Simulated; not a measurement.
# Dielectric function and optical constants of CSeS (model structure)

Wanted: where CSeS (model structure) starts to absorb, how strongly, and its refractive index. The structure is a model built here, which may or may not match a known phase. It was built so: 2 of the 4 S atoms of the cell replaced by Se in the Cmce structure of CS2.

Main program and level: unnamed code; DFT, PBE, plane-wave PAW, default files, scalar-relativistic, independent-particle optical response without local fields.

## Step 1: The structure

Symmetry: Cmc2_1, No. 36, orthorhombic system. Conventional cell: a = 6.695 Å, b = 5.845 Å, c = 9.386 Å, α = 90.00°, β = 90.00°, γ = 90.00°. Nearest to Se lie 1 C at 2.13 Å. S has 1 C at 2.13 Å nearest. C has 1 S at 2.13 Å and 1 Se at 2.13 Å nearest. 2 of the 4 S atoms of the cell replaced by Se in the Cmce structure of CS2. Farther neighbours and most contacts between anions are not listed.

Structure file:

```cif
data_structure
_symmetry_space_group_name_H-M 'P 1'
_symmetry_Int_Tables_number 1
_cell_length_a 4.4438
_cell_length_b 4.4438
_cell_length_c 9.3861
_cell_angle_alpha 90.000
_cell_angle_beta 90.000
_cell_angle_gamma 82.251
_cell_volume 183.66
loop_
_atom_site_label
_atom_site_type_symbol
_atom_site_fract_x
_atom_site_fract_y
_atom_site_fract_z
_atom_site_occupancy
Se1 Se 0.30000 0.70000 0.37190 1
Se2 Se 0.20000 0.80000 0.87190 1
S3 S 0.70000 0.30000 0.62810 1
S4 S 0.80000 0.20000 0.12810 1
C5 C 0.50000 0.50000 0.00000 1
C6 C 0.00000 0.00000 0.50000 1
```

## Step 2: Relaxation

The structure was built or cut out here, so it is relaxed before any spectrum is computed.

This step: DFT, PBE, plane-wave PAW, default files, scalar-relativistic, relaxation.

The input, input.yaml:

```yaml
crystal:
  lattice:
    - [3.34738374, -2.92274301, 0.0]
    - [3.34738374, 2.92274301, 0.0]
    - [0.0, 0.0, 9.38607867]
  atoms:
    - { symbol: Se, position: [0.3, 0.7, 0.3719] }
    - { symbol: Se, position: [0.2, 0.8, 0.8719] }
    - { symbol: S, position: [0.7, 0.3, 0.6281] }
    - { symbol: S, position: [0.8, 0.2, 0.1281] }
    - { symbol: C, position: [0.5, 0.5, 0.0] }
    - { symbol: C, position: [0.0, 0.0, 0.5] }
kpoints:
  mp_grid: { grid: [5, 5, 3] }
scf:
  occupations: { method: fermi_dirac, width: 0.05 }
hamiltonian:
  xc: pbe
  pseudopotentials: { kind: paw }
output:
  forces: true
  stress: true
relax:
  f_tol: 0.02
  max_steps: 50
  cell: {}
```

Run with:

```bash
> dft run input.yaml --threads 2 --pin off --max-ram 5120MiB --backend cpu --events-out ev --progress --plain --runs-dir out
```

Numbers of over 12 decimals in the logs are rounded to 6 here.

Log:

```text
Engine: dft, aarch64-unknown-linux-gnu
Pseudopotentials: kind: paw
Pseudopotential: Se, paw, valence charge 16, recommended cutoff 420 eV (normal), Se.paw
Pseudopotential: S, paw, valence charge 6, recommended cutoff 420 eV (normal), S.paw
Pseudopotential: C, paw, valence charge 4, recommended cutoff 420 eV (normal), C.paw
Functional definition: PBE
  parameter kappa = 0.804
  parameter beta = 0.066725
  exchange = pbe_x(kappa = kappa, mu = beta*pi^2/3)
  correlation = pbe_c(beta = beta)
Crystal: 6 atoms, lattice volume = 183.658 Å³
Basis set: ecut = 420 eV, 3637 PW (Γ), exchange–correlation on 60×60×128 points (8 copies of the dense FFT grid, shifted against one another)
Bands: 32, of which v1, the nominal top of the filled ones, is band 26 counted from 1 (25 counted from 0)
Symmetry: 4 space group operations
Space group: Cmc21 (ITA 36), of the structure as read, at distance tolerance 5.7e-5 Å
k-points: 18 of 75 (time reversal used)
Non-local potential: Se, projectors of the file, l = 0: 2, l = 1: 2, l = 2: 3, l = 3: 1
Non-local potential: S, projectors of the file, l = 0: 2, l = 1: 2, l = 2: 2
Non-local potential: C, projectors of the file, l = 0: 2, l = 1: 2, l = 2: 1
PAW form: soft (Blöchl's): semilocal exchange-correlation on the pseudo side does not see the compensation charge
PAW one-centre angular grid: Se, 590 points (default); XC on 64 Gauss nodes
PAW one-centre angular grid: S, 110 points (default); XC on 64 Gauss nodes
PAW one-centre angular grid: C, 110 points (default); XC on 64 Gauss nodes
Initial density: superposition of atomic densities (neutral atoms: chi_scale 0, normalization atom), corrected by the library's trained network
Initial wavefunctions: pseudopotential atomic-orbital guess
Functional: x = pbe(κ = 0.804, μ = 0.219515), c = pbe(β = 0.066725)
SCF iter   1: F=—  HF=-13231.828620 eV  |F-HF|=—  |Δ(HF+E_count)|=         —  Δρ=8.92e-3  dr2=2.23e-1  ethr=1.77e-3  ⟨swp⟩=6.2  Hψ=2113  notcnv=0
preconditioner: auto → Resta (q_TF=auto, 2.211 Å⁻¹)  ε∞=6.7  [insulator: Δε(μ)=0.486 eV  Ē_g=6.494 eV  σ=0.050 eV  W_gap=0.98  n_scr=34 (ndim 8)  ℏωp=15.5 eV  f_vac=0.035  D(μ)=0.02/eV (n_scr^D=0)  ε∞_Penn≈6.7]
SCF iter   2: F=—  HF=-13231.827521 eV  |F-HF|=—  |Δ(HF+E_count)|=   1.10e-3  Δρ=7.23e-3  dr2=1.89e-1  ethr=4.28e-4  ⟨swp⟩=2.0  Hψ=824  notcnv=0
SCF iter   3: F=—  HF=-13231.808265 eV  |F-HF|=—  |Δ(HF+E_count)|=   1.93e-2  Δρ=2.26e-3  dr2=6.94e-3  ethr=3.64e-4  ⟨swp⟩=2.0  Hψ=864  notcnv=0
SCF iter   4: F=—  HF=-13231.808517 eV  |F-HF|=—  |Δ(HF+E_count)|=   2.53e-4  Δρ=5.17e-4  dr2=8.78e-4  ethr=1.33e-5  ⟨swp⟩=2.2  Hψ=867  notcnv=0
SCF iter   5: F=—  HF=-13231.808529 eV  |F-HF|=—  |Δ(HF+E_count)|=   1.17e-5  Δρ=2.24e-4  dr2=8.54e-5  ethr=1.69e-6  ⟨swp⟩=2.0  Hψ=864  notcnv=0
SCF iter   6: F=—  HF=-13231.808751 eV  |F-HF|=—  |Δ(HF+E_count)|=   2.22e-4  Δρ=7.95e-5  dr2=1.63e-5  ethr=1.64e-7  ⟨swp⟩=2.4  Hψ=834  notcnv=0
SCF iter   7: F=—  HF=-13231.808762 eV  |F-HF|=—  |Δ(HF+E_count)|=   1.13e-5  Δρ=2.52e-5  dr2=1.32e-6  ethr=3.13e-8  ⟨swp⟩=2.0  Hψ=754  notcnv=0
SCF iter   8: F=-13231.808763 eV  HF=-13231.808763 eV  |F-HF|=4.48e-8  |Δ(HF+E_count)|=   1.04e-6  Δρ=5.03e-6  dr2=5.81e-8  ethr=1.92e-10  ⟨swp⟩=3.0  Hψ=2432  notcnv=0
SCF 1 converged in 8 iterations: F = -13231.808763 eV  dr2 = 5.81e-8
  greatest PAW one-centre occupation: 1.000 electrons in one spin orbital (limit 2), on the Se atom at site 0 (counted from 0), in its partial waves of l = 2
relax step   1: F+E_penalty+E_count = -13231.80876346 eV  Δ(F+E_penalty+E_count) = +0.000e0 eV  max|allowed force component| = 4.717e0 eV/Å  Δτ_max = 0.0000 Å  P = -13.926 GPa  Ω = 183.658 Å³  (8 SCF iters, dr2 threshold 1.00e-7 eV, accepted)
Crystal: 6 atoms, lattice volume = 174.167 Å³
Basis set: ecut = 420 eV, 3413 PW (Γ), exchange–correlation on 60×60×128 points (8 copies of the dense FFT grid, shifted against one another)
Initial density: handed on by an earlier stage of this run
Initial wavefunctions: those handed on with the density
iter 1 solved again at ethr=3.00e-3 eV; its pass at ethr=3.10e-3 eV (dr2=1.56e0 eV) is discarded
SCF iter   1: F=—  HF=-13237.714414 eV  |F-HF|=—  |Δ(HF+E_count)|=         —  Δρ=2.35e-2  dr2=1.61e0  ethr=3.00e-3  ⟨swp⟩=1.0  Hψ=3065  notcnv=0
preconditioner: auto → Resta (q_TF=auto, 2.230 Å⁻¹)  ε∞=5.1  [insulator: Δε(μ)=1.078 eV  Ē_g=7.819 eV  σ=0.050 eV  W_gap=1.00  n_scr=34 (ndim 8)  ℏωp=15.9 eV  f_vac=0.044  D(μ)=0.00/eV (n_scr^D=0)  ε∞_Penn≈5.1]
SCF iter   2: F=—  HF=-13237.521127 eV  |F-HF|=—  |Δ(HF+E_count)|=   1.93e-1  Δρ=1.41e-2  dr2=4.81e-1  ethr=3.00e-3  ⟨swp⟩=2.6  Hψ=886  notcnv=0
SCF iter   3: F=—  HF=-13237.450684 eV  |F-HF|=—  |Δ(HF+E_count)|=   7.04e-2  Δρ=5.31e-3  dr2=3.81e-2  ethr=9.26e-4  ⟨swp⟩=2.0  Hψ=821  notcnv=0  defer=7
SCF iter   4: F=—  HF=-13237.442967 eV  |F-HF|=—  |Δ(HF+E_count)|=   7.72e-3  Δρ=1.05e-3  dr2=2.15e-3  ethr=7.34e-5  ⟨swp⟩=2.1  Hψ=957  notcnv=0  defer=7
SCF iter   5: F=—  HF=-13237.443060 eV  |F-HF|=—  |Δ(HF+E_count)|=   9.24e-5  Δρ=4.14e-4  dr2=3.61e-4  ethr=4.14e-6  ⟨swp⟩=2.0  Hψ=1019  notcnv=0  defer=7
SCF iter   6: F=—  HF=-13237.443403 eV  |F-HF|=—  |Δ(HF+E_count)|=   3.43e-4  Δρ=1.98e-4  dr2=1.35e-4  ethr=6.95e-7  ⟨swp⟩=2.0  Hψ=1037  notcnv=0  defer=7
SCF iter   7: F=—  HF=-13237.443424 eV  |F-HF|=—  |Δ(HF+E_count)|=   2.10e-5  Δρ=7.82e-5  dr2=1.28e-5  ethr=2.59e-7  ⟨swp⟩=2.6  Hψ=805  notcnv=0  defer=7
SCF iter   8: F=—  HF=-13237.443439 eV  |F-HF|=—  |Δ(HF+E_count)|=   1.54e-5  Δρ=2.27e-5  dr2=1.02e-6  ethr=2.47e-8  ⟨swp⟩=2.0  Hψ=783  notcnv=0  defer=7
SCF iter   9: F=-13237.443441 eV  HF=-13237.443441 eV  |F-HF|=6.30e-8  |Δ(HF+E_count)|=   1.90e-6  Δρ=4.78e-6  dr2=4.04e-8  ethr=1.15e-9  ⟨swp⟩=4.0  Hψ=2052  notcnv=0
SCF 2 converged in 9 iterations: F = -13237.443441 eV  dr2 = 4.04e-8
relax step   2: F+E_penalty+E_count = -13237.44344116 eV  Δ(F+E_penalty+E_count) = -5.635e0 eV  max|allowed force component| = 5.261e0 eV/Å  Δτ_max = 0.1950 Å  P = -11.824 GPa  Ω = 174.167 Å³  energy of the carried Pulay correction = +3.120e-3 eV  (9 SCF iters, dr2 threshold 6.00e-7 eV, accepted)
Crystal: 6 atoms, lattice volume = 167.620 Å³
Basis set: ecut = 420 eV, 3281 PW (Γ), exchange–correlation on 60×60×128 points (8 copies of the dense FFT grid, shifted against one another)
SCF iter   1: F=—  HF=-13241.492340 eV  |F-HF|=—  |Δ(HF+E_count)|=         —  Δρ=2.99e-2  dr2=2.30e0  ethr=3.10e-3  ⟨swp⟩=8.0  Hψ=2571  notcnv=0
[...]
relax step  11: F+E_penalty+E_count = -13241.29856042 eV  Δ(F+E_penalty+E_count) = -7.775e-4 eV  max|allowed force component| = 4.235e-2 eV/Å  Δτ_max = 0.0389 Å  P = -0.006 GPa  Ω = 210.656 Å³  energy of the carried Pulay correction = -8.056e-3 eV  (6 SCF iters, dr2 threshold 3.07e-7 eV, accepted)
relax step  12: F+E_penalty+E_count = -13241.29873908 eV  Δ(F+E_penalty+E_count) = -1.787e-4 eV  max|allowed force component| = 3.505e-3 eV/Å  Δτ_max = 0.0245 Å  P = +0.010 GPa  Ω = 211.588 Å³  energy of the carried Pulay correction = -8.314e-3 eV  (7 SCF iters, dr2 threshold 1.12e-7 eV, accepted)
relax step  13: F+E_penalty+E_count = -13241.29867055 eV  Δ(F+E_penalty+E_count) = +6.852e-5 eV  max|allowed force component| = 1.224e-2 eV/Å  Δτ_max = 0.0280 Å  P = -0.023 GPa  Ω = 212.448 Å³  energy of the carried Pulay correction = -8.552e-3 eV  (10 SCF iters, accepted)
relax step  14: F+E_penalty+E_count = -13241.29862373 eV  Δ(F+E_penalty+E_count) = +4.682e-5 eV  max|allowed force component| = 9.237e-3 eV/Å  Δτ_max = 0.0050 Å  P = +0.009 GPa  Ω = 212.670 Å³  energy of the carried Pulay correction = -8.613e-3 eV  (8 SCF iters, accepted)
relax step  15: F+E_penalty+E_count = -13241.31818971 eV  Δ(F+E_penalty+E_count) = -1.957e-2 eV  max|allowed force component| = 1.079e-2 eV/Å  Δτ_max = 0.0000 Å  P = +0.125 GPa  Ω = 212.670 Å³  stress off target by 1.28e-1 GPa  SCF on the basis re-selected at this cell (its energy is not comparable with the rows above)  (9 SCF iters)
relax step  16: F+E_penalty+E_count = -13241.31943851 eV  Δ(F+E_penalty+E_count) = -1.249e-3 eV  max|allowed force component| = 4.432e-2 eV/Å  Δτ_max = 0.0484 Å  P = +0.039 GPa  Ω = 218.449 Å³  energy of the carried Pulay correction = -2.019e-3 eV  (7 SCF iters, dr2 threshold 4.07e-8 eV, accepted)
relax step  17: F+E_penalty+E_count = -13241.31777903 eV  Δ(F+E_penalty+E_count) = +1.659e-3 eV  max|allowed force component| = 1.620e-2 eV/Å  Δτ_max = 0.0481 Å  P = +0.028 GPa  Ω = 227.994 Å³  energy of the carried Pulay correction = -6.236e-3 eV  (8 SCF iters, dr2 threshold 1.23e-7 eV, accepted)
relax step  18: F+E_penalty+E_count = -13241.31642288 eV  Δ(F+E_penalty+E_count) = +1.356e-3 eV  max|allowed force component| = 3.713e-2 eV/Å  Δτ_max = 0.0154 Å  P = -0.048 GPa  Ω = 231.054 Å³  energy of the carried Pulay correction = -7.868e-3 eV  (9 SCF iters, accepted)
relax step  19: F+E_penalty+E_count = -13241.31628442 eV  Δ(F+E_penalty+E_count) = +1.385e-4 eV  max|allowed force component| = 9.843e-3 eV/Å  Δτ_max = 0.0043 Å  P = +0.019 GPa  Ω = 231.540 Å³  energy of the carried Pulay correction = -8.154e-3 eV  (5 SCF iters, dr2 threshold 8.62e-8 eV, accepted)
Basis set: ecut = 420 eV, 4463 PW (Γ), exchange–correlation on 72×72×144 points (8 copies of the dense FFT grid, shifted against one another)
iter 1 solved again at ethr=6.48e-7 eV; its pass at ethr=3.10e-3 eV (dr2=3.37e-4 eV) is discarded
SCF iter   1: F=—  HF=-13241.291728 eV  |F-HF|=—  |Δ(HF+E_count)|=         —  Δρ=5.45e-4  dr2=3.87e-5  ethr=6.48e-7  ⟨swp⟩=3.0  Hψ=3996  notcnv=0
preconditioner: auto → Resta (q_TF=auto, 2.127 Å⁻¹)  ε∞=3.0  [insulator: Δε(μ)=2.953 eV  Ē_g=9.666 eV  σ=0.050 eV  W_gap=1.00  n_scr=38 (ndim 8)  ℏωp=13.8 eV  f_vac=0.306  D(μ)=0.00/eV (n_scr^D=0)  ε∞_Penn≈3.0]
SCF iter   2: F=—  HF=-13241.312639 eV  |F-HF|=—  |Δ(HF+E_count)|=   2.09e-2  Δρ=2.74e-4  dr2=9.93e-6  ethr=7.44e-8  ⟨swp⟩=2.7  Hψ=996  notcnv=0
SCF iter   3: F=—  HF=-13241.322005 eV  |F-HF|=—  |Δ(HF+E_count)|=   9.37e-3  Δρ=1.23e-4  dr2=1.63e-6  ethr=1.91e-8  ⟨swp⟩=2.0  Hψ=864  notcnv=0
SCF iter   4: F=—  HF=-13241.324882 eV  |F-HF|=—  |Δ(HF+E_count)|=   2.88e-3  Δρ=1.09e-5  dr2=1.60e-7  ethr=3.14e-9  ⟨swp⟩=2.0  Hψ=864  notcnv=0
SCF iter   5: F=—  HF=-13241.324893 eV  |F-HF|=—  |Δ(HF+E_count)|=   1.12e-5  Δρ=3.05e-6  dr2=1.74e-8  ethr=3.08e-10  ⟨swp⟩=2.0  Hψ=792  notcnv=0
SCF iter   6: F=—  HF=-13241.324894 eV  |F-HF|=—  |Δ(HF+E_count)|=   7.18e-7  Δρ=9.02e-7  dr2=3.75e-9  ethr=3.35e-11  ⟨swp⟩=2.0  Hψ=800  notcnv=0
SCF iter   7: F=—  HF=-13241.324894 eV  |F-HF|=—  |Δ(HF+E_count)|=   1.75e-8  Δρ=4.50e-7  dr2=1.22e-9  ethr=7.21e-12  ⟨swp⟩=2.0  Hψ=774  notcnv=0
SCF iter   8: F=—  HF=-13241.324894 eV  |F-HF|=—  |Δ(HF+E_count)|=   2.47e-9  Δρ=2.16e-7  dr2=2.96e-10  ethr=2.34e-12  ⟨swp⟩=2.0  Hψ=792  notcnv=0
SCF iter   9: F=-13241.324894 eV  HF=-13241.324894 eV  |F-HF|=1.67e-10  |Δ(HF+E_count)|=  1.82e-10  Δρ=1.06e-7  dr2=4.49e-11  ethr=1.00e-12  ⟨swp⟩=3.8  Hψ=2228  notcnv=0
SCF 20 converged in 9 iterations: F = -13241.324894 eV  dr2 = 4.49e-11
relax step  20: F+E_penalty+E_count = -13241.32489376 eV  Δ(F+E_penalty+E_count) = -8.609e-3 eV  max|allowed force component| = 9.397e-3 eV/Å  Δτ_max = 0.0000 Å  P = +0.024 GPa  Ω = 231.540 Å³  stress off target by 3.16e-2 GPa  SCF on the basis re-selected at this cell (its energy is not comparable with the rows above)  (9 SCF iters)
basis re-selected at this cell: Δ(F+E_penalty+E_count) = -8.609e-3 eV, ΔP = +0.004 GPa vs the last step (what re-selecting the basis moved, of the pressure what is left beyond the Pulay correction that the steps carried, after the strain that the cell walked since its last selection, with what the two solves' SCF thresholds leave and, on support functions, any second-order correction that the steps lacked; it is no measure of the basis error at this ecutwfc). The dense FFT grid was sized anew with the basis: this SCF ran on 36×36×72 points, the steps before it on 32×32×72, so part of this shift can come from that change (see relax.cell in the input reference). [rest of the remark cut]
SCF converged after 9 iterations
Free energy (F): -13241.324894 eV
Harris-Foulkes:  -13241.324894 eV  (|F-HF|=1.67e-10)
Internal energy: -13241.324894 eV  (E = F + TS)
E sigma→0 (E₀):  -13241.324894 eV
Fermi energy:    0.751778 eV
--- Per-component energies (eV) ---
  E_band       = -1144.448518
  E_kinetic    = 613.955187
  E_local      = -7792.886293  (includes V_loc(G=0)·N_el)
  E_nonlocal   = -1076.643744
  E_hartree    = 3587.217402
  E_xc         = -490.135704
  E_vxc        = -478.042408  (∫ρ·V_xc dr)
  E_paw        = -5221.512352  (= ΣΔE_a)
  E_vpaw       = 414.735332  (= ΣTr[D̂ρ^β])
  E_aug_tail   = -0.001202  (compensation charges beyond the density's cutoff)
  E_ewald      = -2861.318188
  E_smearing   = -0.000000  (= −TS)
  E_closure    = -0.000000  (closes the sum)
  Σ components = -13241.324894   (vs F -13241.324894, Δ=0.00e0)
--- Forces (eV/Å), atoms counted from 1 ---
  atom   1  Se     0.00000000    -0.00335136    -0.00492801
  atom   2  Se     0.00000000     0.00335136    -0.00492801
  atom   3  S      0.00000000     0.00939679     0.00873685
  atom   4  S      0.00000000    -0.00939679     0.00873685
  atom   5  C      0.00000000     0.00580265    -0.00380923
  atom   6  C      0.00000000    -0.00580265    -0.00380923
  max |Σ_I F_I| component: 7.72e-7 eV/Å
--- Stress (GPa, compression-positive) ---
        0.010225       0.000000      -0.000000
        0.000000       0.029907      -0.000000
       -0.000000      -0.000000       0.031615
  P = ⅓ Tr σ = 0.0239 GPa (0.239 kbar)
--- Relaxed structure (18 steps of the walk, 18 accepted, 2 SCFs on fresh bases) ---
  F+E_penalty+E_count = -13241.32489376 eV   max|allowed force component| = 9.397e-3 eV/Å   (the final SCF, on the basis selected at the relaxed cell)
  cell:  # Å, volume = 231.5403 Å³
    - [3.607381, -3.166347, -2.6477356658567613e-17]
    - [3.607381, 3.166347, 2.647735665856765e-17]
    - [0, 8.502921800537097e-17, 10.135521]
  atoms:
    - { symbol: Se, position: [0.173807, 0.826193, 0.373527] }
    - { symbol: Se, position: [0.326193, 0.673807, 0.873527] }
    - { symbol: S, position: [0.846892, 0.153108, 0.622780] }
    - { symbol: S, position: [0.653108, 0.346892, 0.122780] }
    - { symbol: C, position: [0.496970, 0.503030, 0.00369273] }
    - { symbol: C, position: [0.00303032, -0.00303032, 0.503693] }
```

The job ended after 88 s (2 threads of Arm Neoverse V2, shared host; peak memory 0.47 GiB; 2.9 min of CPU time).

Step by step:

```
step  energy less that of the first step (eV)  largest force component (eV/Å)  pressure (GPa)  volume (Å³)
   1                                   0.0000                          4.7170          -13.93       183.66
   2                                  -5.6347                          5.2609          -11.82       174.17
   3                                  -9.1650                          1.9617           -1.82       167.62
   4                                  -9.2191                          2.2748            4.38       169.48
   5                                  -9.3252                          1.1169           -1.63       175.70
   6                                  -9.4316                          0.1470            0.38       177.90
   7                                  -9.4322                          0.1416            0.41       177.90
   8                                  -9.4523                          0.0556            0.62       182.83
   9                                  -9.4806                          0.1918            0.58       198.11
  10                                  -9.4890                          0.0701            0.19       207.37
  11                                  -9.4898                          0.0423           -0.01       210.66
  12                                  -9.4900                          0.0035            0.01       211.59
  13                                  -9.4899                          0.0122           -0.02       212.45
  14                                  -9.4899                          0.0092            0.01       212.67
 15*                                  -9.5094                          0.0108            0.12       212.67
  16                                  -9.5107                          0.0443            0.04       218.45
  17                                  -9.5090                          0.0162            0.03       227.99
  18                                  -9.5077                          0.0371           -0.05       231.05
  19                                  -9.5075                          0.0098            0.02       231.54
 20*                                  -9.5161                          0.0094            0.02       231.54
```

Relaxation steps marked * repeat the geometry before them on a plane-wave basis chosen anew for their cell, so energy and pressure can jump there.

The run keeps the 4 symmetry operations that it works with, so distortions that break them were not tested.

```
conventional cell, symmetrised  before   after   change
                         a (Å)   6.695   7.215   +7.8 %
                         b (Å)   5.845   6.333   +8.3 %
                         c (Å)   9.386  10.136   +8.0 %
              volume (Å³/atom)   30.61   38.59  +26.1 %
```

The atoms that moved most (Å, as changes of fractional coordinates times the final cell):

```
atom     dx      dy      dz  length
  S4  0.000   0.930  -0.054   0.932
  S3  0.000  -0.930  -0.054   0.932
 Se1  0.000   0.799   0.016   0.799
 Se2  0.000  -0.799   0.016   0.799
  C5  0.000   0.019   0.037   0.042
  C6  0.000  -0.019   0.037   0.042
```

Final coordinates:

```cif
data_structure
_symmetry_space_group_name_H-M 'P 1'
_symmetry_Int_Tables_number 1
_cell_length_a 4.7999
_cell_length_b 4.7999
_cell_length_c 10.1355
_cell_angle_alpha 90.000
_cell_angle_beta 90.000
_cell_angle_gamma 82.550
_cell_volume 231.54
loop_
_atom_site_label
_atom_site_type_symbol
_atom_site_fract_x
_atom_site_fract_y
_atom_site_fract_z
_atom_site_occupancy
Se1 Se 0.17381 0.82619 0.37353 1
Se2 Se 0.32619 0.67381 0.87353 1
S3 S 0.84689 0.15311 0.62278 1
S4 S 0.65311 0.34689 0.12278 1
C5 C 0.49697 0.50303 0.00369 1
C6 C 0.00303 0.99697 0.50369 1
```

The relaxation ends with a largest force component of 0.0094 eV/Å and a pressure of 0.02 GPa.

(Continued in part 2 of 3.)

[Logs are printed without paths, hosts, clocks, repeated set-up lines and the standing remarks that a program may print on its own settings, such as how far it seeks lower states.]

[Hosts, paths, dates, database ids (printed as entryN), source tags and the programs' standing remarks are cut or masked in the printed files.]
